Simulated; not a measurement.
# Levels of theory for the phonons of NaFeO2 (R-3m), part 3 of 4

Wanted: the same phonon run on NaFeO2 (R-3m) at several levels of theory.

DFT PBEsol+U, scalar-relativistic, plane waves, PAW; PAW set soft_1 (the session's first sound run).

So far. Step 7 (The orders compared): The start carried on is the ferromagnetic one. Step 9 (Tight relaxation): The largest force component left is 0.031 meV/Å and the pressure is 0.004 GPa, within the tolerances set. The cell now holds 10.72 Å³/atom.

**10. Phonons at this level, U eff Fe: 5.3 eV, level PBEsol+U, PAW; PAW set soft 1**

Phonons at the base level, against which the other rungs are read.

Contents of input.yaml:

```yaml
crystal:
  lattice:
    - [1.5192128527, 0.8771179495, 5.3618550288]
    - [-1.5192128527, 0.8771179495, 5.3618550288]
    - [0.0, -1.7542358989, 5.3618550288]
  atoms:
    - { symbol: Na, position: [0.0, 0.0, 0.0] }
    - { symbol: Fe, position: [0.5, 0.5, 0.5], spin: 4.37 }
    - { symbol: O, position: [0.7656212941, 0.7656212941, 0.7656212941], spin: 0.33 }
    - { symbol: O, position: [0.2343787059, 0.2343787059, 0.2343787059], spin: 0.33 }
kpoints:
  mp_grid: { grid: [9, 9, 9] }
hamiltonian:
  xc: pbesol
  hubbard:
    sites: [{ species: Fe, l: d, u_eff: 5.3 }]
    projectors: ortho-atomic
  pseudopotentials: { kind: paw, paw: { folder: soft_1 }, xc_functional: pbe }
scf:
  occupations: { method: gaussian, width: 0.02 }
  convergence: { dr2_threshold: 1.0e-10 }
output:
  eigenvalues: true
  populations: true
magnetization:
  spin_polarized: true
phonons:
  method: dfpt
  dielectric: true
  rigid_motions: translations
```

Run with:

```
$ dft run input.yaml --threads 4 --pin off --max-ram 16384MiB --backend cpu --events-out ev --progress --plain --runs-dir out
```

Numbers of over 12 decimals in the logs are rounded to 6 here.

Output:

```text
[...]
Crystal: 4 atoms, lattice volume = 42.869 Å³
Basis set: ecut = 420 eV, 827 PW (Γ), exchange–correlation on 80×80×80 points (8 copies of the dense FFT grid, shifted against one another)
Bands: 26, of which v1, the nominal top of the filled ones, is band 19 counted from 1 (18 counted from 0)
Symmetry: 12 space group operations
[...]
k-points: 85 of 729
[...]
Starting moments: Σ|m| = 5.03 μB on 3 of 4 sites
[...]
SCF 1 converged in 16 iterations: F = -7044.866747 eV  dr2 = 2.05e-12
[...]
a single point of the input's cell can leave the moments in the input for a lower state (scf.lower_state_search): this run first made a single point of its cell. This run's own SCFs start from the density of the state that the single point found, with the moments in the input. The single point stayed on the moments in the input.
k-points: 205 of 729 (irreducible under 2 space group operations, time reversal used)
[...]
Stability of the state it starts from, as read at its close in the collinear treatment: not read negative (Ritz values of 1 − χ₀K, real part plus size of imaginary part, from 0.68 to 0.68, by its mixing steps under the symmetry group of the SCF that read it); its run was given moments
[...]
SCF iter   4: F=-7044.866747 eV  HF=-7044.866747 eV  |F-HF|=3.46e-11  |Δ(HF+E_count)|=  2.09e-11  Δρ=2.62e-7 (↑1.40e-7 ↓2.62e-7)  dr2=4.51e-11  dr2_m=6.40e-12  M=5.000 μB ∫|m|=5.000 μB  ethr=1.00e-12  ⟨swp⟩=5.1  Hψ=37505  notcnv=0
SCF 2 converged in 4 iterations: F = -7044.866747 eV  dr2 = 4.51e-11
NSCF: frozen V_eff on 10 k-points
[...]
DFPT response loops at q = (0, 0, 0) (fractional): preconditioner auto → Resta (q_TF=auto, 2.662 Å⁻¹)  ε∞=4.9 (no band partly filled); β = 1.00, the filter's whole step (`scf.mixing.beta` (0.30) is not read by the response loops at its default; to damp them type it under 1.00, their step now; it binds the ground state too); Anderson in place of MSR1
DFPT response loops at Γ: preconditioner auto → Resta (q_TF=auto, 2.662 Å⁻¹)  ε∞=4.9 (no band partly filled); β = 1.00, the filter's whole step (`scf.mixing.beta` (0.30) is not read by the response loops at its default; to damp them type it under 1.00, their step now; it binds the ground state too); Broyden in place of MSR1
── the response to a field inside a basis, on 10×10×10 k-points: an SCF that follows is theirs, and a resumed run solves both again ──
Bands: 22, of which v1, the nominal top of the filled ones, is band 19 counted from 1 (18 counted from 0)
k-points: 110 of 1000
[...]
Eigensolver: Dense (220 Hₖ)
SCF iter   1: F=—  HF=-7044.861385 eV  |F-HF|=—  |Δ(HF+E_count)|=         —  Δρ=2.80e-4 (↑2.80e-4 ↓2.43e-4)  dr2=2.25e-5  dr2_m=3.28e-6  M=5.000 μB ∫|m|=5.000 μB  β_m=0.30  ethr=1.00e-1
[...]
SCF iter   8: F=-7044.861392 eV  HF=-7044.861392 eV  |F-HF|=1.91e-11  |Δ(HF+E_count)|=  6.37e-12  Δρ=3.46e-7 (↑7.38e-8 ↓3.46e-7)  dr2=3.36e-11  dr2_m=1.22e-11  M=5.000 μB ∫|m|=5.000 μB  ethr=1.00e-12
SCF 1 converged in 8 iterations: F = -7044.861392 eV  dr2 = 3.36e-11
[...]
SCF converged after 4 iterations
Magnetization: 5.0000 μB (21.0000 up, 16.0000 down)
Absolute magnetization: 5.0002 μB (∫|ρ↑−ρ↓|, with the PAW one-centre terms)
[...]
Per-site moments (μB) at R_I (Å): [(0.00803863, 0.977110), (3.975674, 0.851757), (0.303413, 0.851757), (0.303413, 0.851757)]
Free energy (F): -7044.866747 eV
[...]
Internal energy: -7044.866747 eV  (E = F + TS)
E sigma→0 (E₀):  -7044.866747 eV
Fermi energy:    9.442670 eV
[...]
--- Band table (eV; the first three rows and the last of 410) ---
  k-point 0 ↑: bands = [... 15 lower, 4.9512, 7.1351, 7.2731, 7.2731, 8.4772, 8.4772, 11.9495, 15.6118, ... 3 higher]
  k-point 1 ↑: bands = [... 15 lower, 4.9256, 6.7879, 7.1919, 7.2035, 8.0341, 8.4204, 12.5969, 16.1424, ... 3 higher]
  k-point 2 ↑: bands = [... 15 lower, 4.7690, 6.0670, 6.9013, 6.9405, 7.4242, 8.3466, 13.9779, 17.1524, ... 3 higher]
  k-point 204 ↓: bands = [... 15 lower, 7.5780, 10.6223, 10.7996, 11.2482, 11.6116, 11.9150, 15.1420, 15.3945, ... 3 higher]
Occupation matrices written to <dir>
--- Phonons (Γ-DFPT): 6 representative perturbations + reference (Σ response iterations 62) ---
  k mesh reduced under 2 symmetry operations, with k and −k counted as one. Each operation leaves every solved perturbation unchanged. A smaller set is not considered because the run has a Hubbard term
  ASR residual: 2.211e-4 → 0.000e0 eV/Å²; symmetrization residual: 2.495e-7 eV/Å²
  ASR residual per site (eV/Å²): 9.68e-5 1.78e-4 2.21e-4 2.21e-4
  Γ frequencies (cm⁻¹): 0.00 0.00 0.00 170.31 170.31 286.85 304.32 304.32 345.13 345.13 456.75 527.63
  ε∞ (high-frequency dielectric tensor):
        5.194776     0.000000     0.000000
        0.000000     5.194776    -0.000000
        0.000000    -0.000000     3.344149
  ε⁰ (static dielectric tensor: ions relaxed, cell fixed):
       18.733346    -0.000000    -0.000000
       -0.000000    18.733346    -0.000000
       -0.000000    -0.000000     7.034538
  ε⁰ − ε∞ (ionic part):
       13.538570    -0.000000    -0.000000
       -0.000000    13.538570    -0.000000
       -0.000000    -0.000000     3.690388
  softest optical mode at Γ: 170.31 cm⁻¹; the repairs (sum rule, projections) moved no ω² at Γ by more than (1.95 cm⁻¹)²
  Born effective charges Z* (e; rows j = field, columns β = displacement):
    site 0:
         0.96077    0.00000   -0.00000
        -0.00000    0.96077    0.00000
        -0.00000    0.00000    1.47419
    site 1:
         3.97337    0.00000   -0.00000
        -0.00000    3.97337   -0.00000
         0.00000   -0.00000    1.44192
    site 2:
        -2.46707   -0.00000   -0.00000
         0.00000   -2.46707    0.00000
        -0.00000    0.00000   -1.45806
    site 3:
        -2.46707   -0.00000    0.00000
        -0.00000   -2.46707    0.00000
        -0.00000    0.00000   -1.45806
  Z* charge neutrality: 8.754e-4 e pre-enforcement
  solved inside a basis spanned on kpoints, on 10×10×10 k-points, its susceptibility summed on 14×14×14: ε∞ is read to err by 1.4e-2, Z* by 1.7e-2 e (field_mesh: kpoints solves on kpoints); Z* is corrected for what the basis lacks
  optical modes at Γ without the LO–TO term, one row a degenerate level:
      ω (cm⁻¹)  modes    IR ((D/Å)²/amu)
        170.31      2             0.1813
        286.85      1             4.1054
        304.32      2            49.8227
        345.13      2             0.0000
        456.75      1             5.0657
        527.63      1             0.0000
  optical modes at Γ + LO–TO along q̂ = [1.0000, 0.0000, 0.0000]:
      ω (cm⁻¹)  modes    IR ((D/Å)²/amu)
        170.31      1             0.0907
        170.84      1             0.0040
        286.85      1             4.1054
        304.32      1            24.9114
        345.13      2             0.0000
        456.75      1             5.0657
        527.63      1             0.0000
        576.09      1            24.9980
  optical modes at Γ + LO–TO along q̂ = [0.0000, 1.0000, 0.0000]:
      ω (cm⁻¹)  modes    IR ((D/Å)²/amu)
        170.31      1             0.0907
        170.84      1             0.0040
        286.85      1             4.1054
        304.32      1            24.9114
        345.13      2             0.0000
        456.75      1             5.0657
        527.63      1             0.0000
        576.09      1            24.9980
  optical modes at Γ + LO–TO along q̂ = [0.0000, 0.0000, 1.0000]:
      ω (cm⁻¹)  modes    IR ((D/Å)²/amu)
        170.31      2             0.1813
        304.32      2            49.8227
        340.54      1             1.0734
        345.13      2             0.0000
        527.63      1             0.0000
        558.01      1             8.0977
--- Löwdin populations: 4 sites ---
  site symbol       q [e]    m [muB]
     0     Na      8.2901     0.0118
     1     Fe     14.3447     4.1744
     2      O      7.0693     0.3942
     3      O      7.0693     0.3942
  spilling = 0.006122 (of n_electrons = 37.000000)
```

It took 3.5 min on 4 threads of Arm Neoverse V1, shared host; peak memory 2.3 GiB.

The column dr2 measures how far the density is from self-consistency, as an energy; F and HF (Harris–Foulkes) agree once it is small.

This step gave:

```yaml
sum_rule_residual_before_enforcement: 2.21e-4 eV/Å²
miss_of_the_charge_sum_rule: 8.75e-4 e
estimated_error_of_the_dielectric_tensor: 0.01409
estimated_error_of_the_born_charges: 0.01711 e
point_group: -3m
highest_optical_mode_at_the_zone_centre_no_lo_to_term: 527.6 cm⁻¹
lowest_optical_zone_centre_mode: 170.3 cm⁻¹
mean_high_frequency_dielectric_constant: 4.578
largest_born_charge_third_of_the_trace: 3.130 e
mean_static_dielectric_constant: 14.83
top_of_the_zone_centre_spectrum_with_the_field: 576.1 cm⁻¹
```

Without the LO-TO term. Patterns of degenerate modes are one choice out of their space. The modes at Γ (shares of kinetic energy by element, %):

```
mode  frequency (cm⁻¹)  symmetry  Na %  Fe %  O %
   1               0.0  acoustic    21    50   29
   2               0.0  acoustic    21    50   29
   3               0.0  acoustic    21    50   29
   4             170.3        Eu    73    27    0
   5             170.3        Eu    73    27    0
   6             286.9       A2u    77     7   15
   7             304.3        Eu     6    23   71
   8             304.3        Eu     6    23   71
   9             345.1        Eg     0     0  100
  10             345.1        Eg     0     0  100
  11             456.8       A2u     2    42   56
  12             527.6       A1g     0     0  100
```

Displacements in mode 4 (170.3 cm⁻¹), the largest set to 1:
```
Na1 -0.01  1.00  0.00
Fe2  0.01 -0.39  0.00
O3   0.00 -0.04  0.00
O4   0.00 -0.04  0.00
```

Displacements in mode 12 (527.6 cm⁻¹), the largest set to 1:
```
Na1  0.00  0.00  0.00
Fe2  0.00  0.00  0.00
O3   0.00  0.00  1.00
O4   0.00  0.00 -1.00
```

Optical modes at the zone centre, without and with the macroscopic field of the longitudinal modes; each column is sorted by frequency, so a row need not hold one and the same mode. Modes with and without the field, by row:

```
rank among optical modes  no field (cm⁻¹)  q along (1, 0, 0) (cm⁻¹)  q along (0, 0, 1) (cm⁻¹)
                       1            170.3                     170.3                     170.3
                       2            170.3                     170.8                     170.3
                       3            286.9                     286.9                     304.3
                       4            304.3                     304.3                     304.3
                       5            304.3                     345.1                     340.5
                       6            345.1                     345.1                     345.1
                       7            345.1                     456.8                     345.1
                       8            456.8                     527.6                     527.6
                       9            527.6                     576.1                       558
```

High-frequency dielectric tensor:

```
5.19 0.00 0.00
0.00 5.19 0.00
0.00 0.00 3.34
```

Born charge (rows field, columns displacement) (e), principal values of the symmetric part by kind of site:

```
atom  atoms with these values    low  middle   high   mean
 Na1                        1   0.96    0.96   1.47   1.13
 Fe2                        1   1.44    3.97   3.97   3.13
  O3                        2  -2.47   -2.47  -1.46  -2.13
```

In full for O3:

```
-2.47  0.00  0.00
 0.00 -2.47  0.00
 0.00  0.00 -1.46
```

Transverse modes. Infrared lines, with heights relative to the strongest:

```
position (cm⁻¹)  label  relative intensity
            170     Eu                 0.4
            287    A2u                 8.2
            304     Eu                 100
            345     Eg                 0.0
            457    A2u                  10
            528    A1g                 0.0
```

Acoustic zeros apart, the lowest mode solved is real, 170 cm⁻¹.

**11. Relaxation at the next level, level PBEsol, PAW; PAW set soft 1**

The Hubbard U is taken away, to see what it did. The cell is relaxed at this level first, starting from the base cell; the level goes from PBEsol+U, PAW; PAW set soft_1 to PBEsol, PAW; PAW set soft_1.

This step: DFT PBEsol, scalar-relativistic, plane waves, PAW; PAW set soft_1.

input.yaml, the sections that differ from step 10:

```yaml
hamiltonian:
  xc: pbesol
  pseudopotentials: { kind: paw, paw: { folder: soft_1 }, xc_functional: pbe }
scf:
  occupations: { method: gaussian, width: 0.02 }
output:
  forces: true
  stress: true
  eigenvalues: true
  populations: true
relax:
  adjacent_minimum: "off"
  f_tol: 0.001
  max_steps: 60
  cell: { stress_tol: 0.01 }
# crystal, kpoints, magnetization: as in step 10
# phonons: removed
```

Output:

```text
[...]
Crystal: 4 atoms, lattice volume = 42.869 Å³
Basis set: ecut = 420 eV, 827 PW (Γ), FFT grids on a1−a3, a2−a3, a3, exchange–correlation on 48×48×80 points (8 copies of the dense FFT grid, shifted against one another)
Bands: 26, of which v1, the nominal top of the filled ones, is band 19 counted from 1 (18 counted from 0)
[...]
- { symbol: Fe, position: [0.5, 0.5, 0.500000] }
    - { symbol: O, position: [0.765449, 0.765449, 0.765449] }
    - { symbol: O, position: [0.234551, 0.234551, 0.234551] }
--- Löwdin populations: 4 sites ---
  site symbol       q [e]    m [muB]
     0     Na      8.2837     0.0143
     1     Fe     14.5248     3.9006
     2      O      6.9961     0.4488
     3      O      6.9961     0.4488
  spilling = 0.005389 (of n_electrons = 37.000000)
[key lines of the parts left out:]
SCF converged after 8 iterations
Magnetization: 4.8277 μB (20.9138 up, 16.0862 down)
Free energy (F): -7046.762193 eV
Fermi energy:    9.402760 eV
P = ⅓ Tr σ = -0.0003 GPa (-0.003 kbar)
```

The job ended after 24 s (4 threads; peak memory 0.47 GiB; 90 s of CPU time).

Step by step:

```
step  energy less that of the first step (eV)  largest force component (eV/Å)  pressure (GPa)  volume (Å³)
   1                                   0.0000                          0.0564           -2.31        42.87
   2                                  -0.0068                          0.0610           -1.16        42.45
   3                                  -0.0092                          0.0133            0.06        42.08
   4                                  -0.0092                          0.0001            0.00        42.08
  5*                                  -0.0073                          0.0003           -0.07        42.08
   6                                  -0.0074                          0.0000            0.00        42.06
  7*                                  -0.0073                          0.0000            0.00        42.06
```

Relaxation steps marked * repeat the geometry before them on a plane-wave basis chosen anew for their cell, so energy and pressure can jump there.

Forces are held to the 12 operations that the run works with; a distortion that breaks them can't arise in this run.

```
conventional cell, symmetrised  before   after  change
                         a (Å)   3.038   3.009  -1.0 %
                         b (Å)   3.038   3.009  -1.0 %
                         c (Å)  16.086  16.093  +0.0 %
              volume (Å³/atom)   10.72   10.51  -1.9 %
```

The relaxed structure:

```xyz
4
Lattice="1.5045 0.8686 5.3642 -1.5045 0.8686 5.3642 0.0000 -1.7372 5.3642" Properties=species:S:1:pos:R:3 pbc="T T T"
Na    0.0000    0.0000    0.0000
Fe    0.0000    0.0000    8.0463
O     0.0000    0.0000   12.3181
O     0.0000    0.0000    3.7745
```

Numbers from this step:

```
magnetization          : 4.828 μB
absolute magnetization : 4.831 μB
site moments           : 0.009591, 3.732, 0.3518, 0.3518 μB
pressure               : -3.41e-4 GPa
volume per atom        : 10.51 Å³
gap on the k-mesh      : 0 eV
```

The volume is 10.51 Å³/atom, -1.9 % against the base level.

**12. Phonons at this level, level PBEsol, PAW; PAW set soft 1**

Phonons at this level's own cell.

input.yaml, the sections that differ from step 11:

```yaml
crystal:
  lattice:
    - [1.5044630276, 0.868602134, 5.3642081886]
    - [-1.5044630276, 0.868602134, 5.3642081886]
    - [0.0, -1.7372042679, 5.3642081886]
  atoms:
    - { symbol: Na, position: [0.0, 0.0, 0.0] }
    - { symbol: Fe, position: [0.5, 0.5, 0.5], spin: 4.11 }
    - { symbol: O, position: [0.7654485852, 0.7654485852, 0.7654485852], spin: 0.39 }
    - { symbol: O, position: [0.2345514148, 0.2345514148, 0.2345514148], spin: 0.39 }
output:
  eigenvalues: true
  populations: true
phonons:
  method: dfpt
# kpoints, hamiltonian, scf, magnetization: as in step 11
# relax: removed
```

Output:

```text
[...]
Crystal: 4 atoms, lattice volume = 42.059 Å³
Basis set: ecut = 420 eV, 797 PW (Γ), exchange–correlation on 80×80×80 points (8 copies of the dense FFT grid, shifted against one another)
Bands: 26, of which v1, the nominal top of the filled ones, is band 19 counted from 1 (18 counted from 0)
Symmetry: 12 space group operations
[...]
ASR residual per site (eV/Å²): 4.09e-5 1.02e-4 7.54e-5 7.54e-5
[...]
non-analytic LO–TO correction: not included (Born effective charges unavailable; polar crystals: no LO–TO splitting at Γ)
--- Löwdin populations: 4 sites ---
  site symbol       q [e]    m [muB]
     0     Na      8.2837     0.0143
     1     Fe     14.5248     3.9006
     2      O      6.9961     0.4488
     3      O      6.9961     0.4488
  spilling = 0.005389 (of n_electrons = 37.000000)
[key lines of the parts left out:]
SCF converged after 6 iterations
Magnetization: 4.8277 μB (20.9138 up, 16.0862 down)
Free energy (F): -7046.762193 eV
Fermi energy:    9.402759 eV
```

Elapsed: 2.2 min, on 4 threads; peak memory 1.4 GiB.

The highest optical mode at the zone centre (no LO-TO term) is 513.2 cm⁻¹, -14.4 cm⁻¹ against the base run, at a volume -1.9 % from the base. Acoustic zeros apart, the lowest mode solved is real, 156 cm⁻¹.

(Part 3 of 4 ends here.)

[Logs are printed without paths, hosts, clocks, repeated set-up lines and the standing remarks that a program may print on its own settings, such as how far it seeks lower states.]

[Hosts, paths, dates, database ids (printed as entryN), source tags and the programs' standing remarks are cut or masked in the printed files.]
